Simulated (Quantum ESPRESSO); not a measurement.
# CaSe (Fm-3m): a volume series of phonon spectra

Which modes of CaSe drive its thermal expansion?

Measurements to reproduce:
- heat capacity C_P per formula unit 48.1 J/mol/K near room temperature (given in “High-Throughput Prediction of Finite-Temperature Properties using the Quasi-Harmonic Approximation”, 2016, arXiv:1603.06924)

Main program and level: Quantum ESPRESSO 7.5; DFT LDA, scalar-relativistic, plane waves, GBRV ultrasoft pseudopotentials.

The database entry behind the starting cell differs from later determinations by our own check (0.1 to 0.3 % short, probably kX units), so it need not match the best structure at ambient conditions.

## Step 1: Starting point

The structure is cubic, space group Fm-3m (No. 225). The conventional cell has a = 5.912 Å, b = 5.912 Å, c = 5.912 Å, α = 90.00°, β = 90.00°, γ = 90.00°. Nearest to Ca lie 6 Se at 2.96 Å. Nearest to Se lie 6 Ca at 2.96 Å. Farther neighbours and most contacts between anions are not listed.

## Step 2: Probe on a coarse mesh

Before spending time, one coarse run tells the gap and the pressure of the starting cell.

probe.in

```
 &control
    calculation='scf',
    prefix='x',
    outdir='./tmp',
    pseudo_dir='./pseudo',
    tprnfor=.true.,
    tstress=.true.,
    verbosity='high',
 /
 &system
    ibrav=0,
    nat=2,
    ntyp=2,
    ecutwfc=40.0,
    ecutrho=240.0,
    occupations='smearing',
    smearing='gaussian',
    degauss=0.01,
 /
 &electrons
    conv_thr=1.0d-07,
    mixing_beta=0.7,
    electron_maxstep=100,
 /
ATOMIC_SPECIES
 Ca     40.0780  Ca.upf
 Se     78.9710  Se.upf
CELL_PARAMETERS angstrom
     0.000000000    2.956000000    2.956000000
     2.956000000    0.000000000    2.956000000
     2.956000000    2.956000000    0.000000000
ATOMIC_POSITIONS crystal
 Ca     0.000000000   0.000000000   0.000000000
 Se     0.500000000   0.500000000   0.500000000
K_POINTS automatic
 6 6 6 0 0 0
```

Launch:

```console
$ OMP_NUM_THREADS=1 mpirun -n 8 pw.x -nk 8 -in probe.in > probe.out
```

Log:

```text
Program PWSCF v.7.5

     This program is part of the open-source Quantum ESPRESSO suite
     for quantum simulation of materials; please cite
         "P. Giannozzi et al., J. Phys.:Condens. Matter 21 395502 (2009);
         "P. Giannozzi et al., J. Phys.:Condens. Matter 29 465901 (2017);
         "P. Giannozzi et al., J. Chem. Phys. 152 154105 (2020);
     in publications or presentations arising from this work. More details at

     Message from routine setup:
     using ibrav=0 with symmetry is DISCOURAGED, use correct ibrav instead

     G-vector sticks info
     --------------------
     sticks:   dense  smooth     PW     G-vecs:    dense   smooth      PW
     Sum        1039     685    211                22075    11935    2085

     Using Slab Decomposition

     bravais-lattice index     =            0
     lattice parameter (alat)  =       7.8998  a.u.
     unit-cell volume          =     348.6100 (a.u.)^3
     number of atoms/cell      =            2
     number of atomic types    =            2
     number of electrons       =        16.00
     number of Kohn-Sham states=           12
     kinetic-energy cutoff     =      40.0000  Ry
     charge density cutoff     =     240.0000  Ry
     scf convergence threshold =      1.0E-07
     mixing beta               =       0.7000
     number of iterations used =            8  plain     mixing
     Exchange-correlation= SLA  PZ   NOGX NOGC
                           (   1   1   0   0   0   0   0)

     celldm(1)=   7.899840  celldm(2)=   0.000000  celldm(3)=   0.000000
     celldm(4)=   0.000000  celldm(5)=   0.000000  celldm(6)=   0.000000

     crystal axes: (cart. coord. in units of alat)
               a(1) = (   0.000000   0.707107   0.707107 )
               a(2) = (   0.707107   0.000000   0.707107 )
               a(3) = (   0.707107   0.707107   0.000000 )

     reciprocal axes: (cart. coord. in units 2 pi/alat)
               b(1) = ( -0.707107  0.707107  0.707107 )
               b(2) = (  0.707107 -0.707107  0.707107 )
               b(3) = (  0.707107  0.707107 -0.707107 )

     PseudoPot. # 1 for Ca read from file:
     ./pseudo/Ca.upf
     Pseudo is Ultrasoft + core correction, Zval = 10.0
     Using radial grid of  845 points,  6 beta functions with:
                l(1) =   0
                l(2) =   0
                l(3) =   1
                l(4) =   1
                l(5) =   2
                l(6) =   2
     Q(r) pseudized with  8 coefficients,  rinner =    1.500   1.500   1.500
                                                       1.500   1.500

     PseudoPot. # 2 for Se read from file:
     ./pseudo/Se.upf
     Pseudo is Ultrasoft + core correction, Zval =  6.0
     Using radial grid of  877 points,  6 beta functions with:
                l(1) =   0
                l(2) =   0
                l(3) =   1
                l(4) =   1
                l(5) =   2
                l(6) =   2
     Q(r) pseudized with  8 coefficients,  rinner =    1.300   1.300   1.300
                                                       1.300   1.300

     atomic species   valence    mass     pseudopotential
     Ca               10.00    40.07800     Ca( 1.00)
     Se                6.00    78.97100     Se( 1.00)

     48 Sym. Ops., with inversion, found

                                    s                        frac. trans.

      isym =  1     identity

 cryst.   s( 1) = (     1          0          0      )
                  (     0          1          0      )
                  (     0          0          1      )

 cart.    s( 1) = (  1.0000000 -0.0000000  0.0000000 )
                  ( -0.0000000  1.0000000  0.0000000 )
                  ( -0.0000000  0.0000000  1.0000000 )

      isym =  2     180 deg rotation - cart. axis [0,0,1]

 cryst.   s( 2) = (     0          1         -1      )
                  (     1          0         -1      )
                  (     0          0         -1      )

 cart.    s( 2) = ( -1.0000000  0.0000000  0.0000000 )
                  (  0.0000000 -1.0000000  0.0000000 )
                  (  0.0000000 -0.0000000  1.0000000 )

      isym =  3     180 deg rotation - cart. axis [0,1,0]

 cryst.   s( 3) = (     0         -1          1      )
                  (     0         -1          0      )
                  (     1         -1          0      )

 cart.    s( 3) = ( -1.0000000 -0.0000000 -0.0000000 )
                  (  0.0000000  1.0000000 -0.0000000 )
                  (  0.0000000  0.0000000 -1.0000000 )

      isym =  4     180 deg rotation - cart. axis [1,0,0]

 cryst.   s( 4) = (    -1          0          0      )
                  (    -1          0          1      )
                  (    -1          1          0      )

 cart.    s( 4) = (  1.0000000  0.0000000 -0.0000000 )
                  ( -0.0000000 -1.0000000 -0.0000000 )
                  ( -0.0000000 -0.0000000 -1.0000000 )

      isym =  5     180 deg rotation - cart. axis [1,1,0]

 cryst.   s( 5) = (    -1          0          1      )
[...]
cart.    s( 5) = ( -0.0000000  1.0000000 -0.0000000 )
[...]
isym =  6     180 deg rotation - cart. axis [1,-1,0]

 cryst.   s( 6) = (     0         -1          0      )
[...]
cart.    s( 6) = (  0.0000000 -1.0000000 -0.0000000 )
[...]
isym =  7      90 deg rotation - cart. axis [0,0,-1]

 cryst.   s( 7) = (     0          1          0      )
[...]
cart.    s( 7) = (  0.0000000  1.0000000  0.0000000 )
[...]
isym =  8      90 deg rotation - cart. axis [0,0,1]

 cryst.   s( 8) = (     1          0         -1      )
[...]
cart.    s( 8) = ( -0.0000000 -1.0000000  0.0000000 )
[...]
isym =  9     180 deg rotation - cart. axis [1,0,1]

 cryst.   s( 9) = (    -1          1          0      )
[...]
cart.    s( 9) = (  0.0000000  0.0000000  1.0000000 )
[...]
isym = 10     180 deg rotation - cart. axis [-1,0,1]

 cryst.   s(10) = (     0          0         -1      )
[...]
cart.    s(10) = ( -0.0000000  0.0000000 -1.0000000 )
[...]
isym = 11      90 deg rotation - cart. axis [0,1,0]

 cryst.   s(11) = (     0          0          1      )
[...]
cart.    s(11) = ( -0.0000000 -0.0000000  1.0000000 )
[...]
isym = 12      90 deg rotation - cart. axis [0,-1,0]

 cryst.   s(12) = (     1         -1          0      )
[...]
10.1358  11.0974  11.1253  11.1253

     occupation numbers
     1.0000   1.0000   1.0000   1.0000   1.0000   1.0000   1.0000   1.0000
     0.0000   0.0000   0.0000   0.0000

          k = 0.2357 0.0000-0.0000 (  1475 PWs)   bands (ev):

   -33.5875 -14.8513 -14.8320 -14.8320  -5.9045   4.2932   5.3968   5.3968
     8.7728   9.6488  10.1072  10.2283

     occupation numbers
     1.0000   1.0000   1.0000   1.0000   1.0000   1.0000   1.0000   1.0000
     0.0000   0.0000   0.0000   0.0000

          k = 0.3536 0.1179-0.1179 (  1484 PWs)   bands (ev):

   -33.5844 -14.8940 -14.8385 -14.8373  -5.6576   3.3816   4.7646   4.9740
     8.8687  10.4461  10.6249  11.1682

     occupation numbers
     1.0000   1.0000   1.0000   1.0000   1.0000   1.0000   1.0000   1.0000
     0.0000   0.0000   0.0000   0.0000

          k =-0.2357-0.4714 0.4714 (  1493 PWs)   bands (ev):

   -33.5820 -14.9288 -14.8467 -14.8383  -5.4319   2.7585   4.2730   4.6090
     9.6638  11.1062  11.2377  11.4427

     occupation numbers
     1.0000   1.0000   1.0000   1.0000   1.0000   1.0000   1.0000   1.0000
     0.0000   0.0000   0.0000   0.0000

          k =-0.1179-0.3536 0.3536 (  1487 PWs)   bands (ev):

   -33.5826 -14.9208 -14.8516 -14.8317  -5.4724   2.8737   4.3510   4.5911
    10.0793  10.6198  11.0256  11.3228

     occupation numbers
     1.0000   1.0000   1.0000   1.0000   1.0000   1.0000   1.0000   1.0000
     0.0000   0.0000   0.0000   0.0000

          k = 0.0000-0.2357 0.2357 (  1492 PWs)   bands (ev):

[...]
occupation numbers
[...]
k = 0.4714 0.0000-0.0000 (  1479 PWs)   bands (ev):

[...]
occupation numbers
[...]
k =-0.1179-0.5893 0.5893 (  1492 PWs)   bands (ev):

[...]
occupation numbers
[...]
k =-0.0000-0.4714 0.4714 (  1484 PWs)   bands (ev):

[...]
occupation numbers
[...]
k =-0.7071 0.0000 0.0000 (  1524 PWs)   bands (ev):

   -33.5802 -14.9111 -14.8584 -14.8584  -5.5257   3.2200   4.8256   4.8256
     7.6365  10.6074  10.7059  11.6689

     occupation numbers
     1.0000   1.0000   1.0000   1.0000   1.0000   1.0000   1.0000   1.0000
     0.0000   0.0000   0.0000   0.0000

          k =-0.2357-0.4714 0.7071 (  1492 PWs)   bands (ev):

   -33.5820 -14.9053 -14.8616 -14.8421  -5.5034   3.1581   4.3556   4.5608
     9.1960  10.6842  11.1737  11.3350

     occupation numbers
     1.0000   1.0000   1.0000   1.0000   1.0000   1.0000   1.0000   1.0000
     0.0000   0.0000   0.0000   0.0000

          k =-0.1179-0.3536 0.5893 (  1498 PWs)   bands (ev):

   -33.5807 -14.9079 -14.8715 -14.8491  -5.4247   3.1976   3.9268   4.4082
    10.0643  10.1370  11.3674  11.5454

     occupation numbers
     1.0000   1.0000   1.0000   1.0000   1.0000   1.0000   1.0000   1.0000
     0.0000   0.0000   0.0000   0.0000

          k =-0.7071 0.2357 0.0000 (  1494 PWs)   bands (ev):

   -33.5801 -14.8979 -14.8716 -14.8638  -5.4568   3.4575   4.1647   4.2267
     8.9456  10.8061  10.9757  11.4549

     occupation numbers
     1.0000   1.0000   1.0000   1.0000   1.0000   1.0000   1.0000   1.0000
     0.0000   0.0000   0.0000   0.0000

     the Fermi energy is     7.0712 ev

!    total energy              =    -118.40402744 Ry
     estimated scf accuracy    <       0.00000006 Ry
     smearing contrib. (-TS)   =      -0.00000000 Ry
     internal energy E=F+TS    =    -118.40402744 Ry

     The total energy is F=E-TS. E is the sum of the following terms:
     one-electron contribution =     -29.13034879 Ry
     hartree contribution      =      19.37955176 Ry
     xc contribution           =     -41.13576889 Ry
     ewald contribution        =     -67.51746152 Ry

     convergence has been achieved in   6 iterations

     Forces acting on atoms (cartesian axes, Ry/au):

     atom    1 type  1   force =     0.00000000   -0.00000000    0.00000000
     atom    2 type  2   force =    -0.00000000    0.00000000    0.00000000
     The non-local contrib.  to forces
     atom    1 type  1   force =     0.00000000    0.00000000   -0.00000000
     atom    2 type  2   force =     0.00000000    0.00000000   -0.00000000
     The ionic contribution  to forces
     atom    1 type  1   force =    -0.00000000   -0.00000000   -0.00000000
     atom    2 type  2   force =    -0.00000000    0.00000000   -0.00000000
     The local contribution  to forces
     atom    1 type  1   force =     0.00000000    0.00000000   -0.00000000
     atom    2 type  2   force =     0.00000000   -0.00000000    0.00000000
     The core correction contribution to forces
     atom    1 type  1   force =     0.00000000   -0.00000000    0.00000000
     atom    2 type  2   force =     0.00000000   -0.00000000    0.00000000
     The Hubbard contrib.    to forces
     atom    1 type  1   force =     0.00000000    0.00000000    0.00000000
     atom    2 type  2   force =     0.00000000    0.00000000    0.00000000
     The SCF correction term to forces
     atom    1 type  1   force =    -0.00000000   -0.00000000   -0.00000000
     atom    2 type  2   force =    -0.00000000    0.00000000    0.00000000

     Total force =     0.000000     Total SCF correction =     0.000000

     Computing stress (Cartesian axis) and pressure

          total   stress  (Ry/bohr**3)                   (kbar)     P=      -31.20
  -0.00021206   0.00000000  -0.00000000          -31.20        0.00       -0.00
   0.00000000  -0.00021206  -0.00000000            0.00      -31.20       -0.00
  -0.00000000  -0.00000000  -0.00021206           -0.00       -0.00      -31.20

     kinetic stress (kbar)   7563.21      0.00      0.00
                                0.00   7563.21      0.00
                                0.00      0.00   7563.21

     local   stress (kbar)  -2608.71     -0.00      0.00
                               -0.00  -2608.71      0.00
                                0.00      0.00  -2608.71

     nonloc. stress (kbar)   4224.82     -0.00     -0.00
                               -0.00   4224.82     -0.00
                               -0.00     -0.00   4224.82

     hartree stress (kbar)   2725.90      0.00     -0.00
                                0.00   2725.90      0.00
                               -0.00      0.00   2725.90

     exc-cor stress (kbar)   8870.71      0.00      0.00
                                0.00   8870.71      0.00
                                0.00      0.00   8870.71

     corecor stress (kbar) -11310.21      0.00      0.00
                                0.00 -11310.21     -0.00
                                0.00     -0.00 -11310.21

     ewald   stress (kbar)  -9496.92      0.00      0.00
                                0.00  -9496.92      0.00
                                0.00      0.00  -9496.92

     hubbard stress (kbar)      0.00      0.00      0.00
                                0.00      0.00      0.00
                                0.00      0.00      0.00

     DFT-D   stress (kbar)      0.00      0.00      0.00
[...]
XDM     stress (kbar)      0.00      0.00      0.00
[...]
dft-nl  stress (kbar)      0.00      0.00      0.00
                                0.00      0.00      0.00
                                0.00      0.00      0.00

     TS-vdW  stress (kbar)      0.00      0.00      0.00
                                0.00      0.00      0.00
                                0.00      0.00      0.00

     MDB     stress (kbar)      0.00      0.00      0.00
                                0.00      0.00      0.00
                                0.00      0.00      0.00

     3D-RISM stress (kbar)      0.00      0.00      0.00
                                0.00      0.00      0.00
                                0.00      0.00      0.00

     Writing all to output data dir ./tmp/x.save/ :
     XML data file, charge density, pseudopotentials, collected wavefunctions

   JOB DONE.
```

The job ended after 1.9 s (8 MPI ranks of Arm Neoverse V1, shared host; 14 s of CPU time).

This step gave:

```
volume per atom   : 25.83 Å³
pressure          : -3.120 GPa
gap on the k-mesh : 1.866 eV
```

The start is under -3.1 GPa at this level and looks like an insulator or semiconductor on this mesh.

(Continued in part 2 of 8.)

[Logs are printed without paths, hosts, clocks, repeated set-up lines and the standing remarks that a program may print on its own settings, such as how far it seeks lower states.]

[Hosts, paths, dates, database ids (printed as entryN), source tags and the programs' standing remarks are cut or masked in the printed files.]

[A step with changed settings may run another functional than the one named; its input shows which.]

[Of the runs on displaced cells, only some may be shown.]
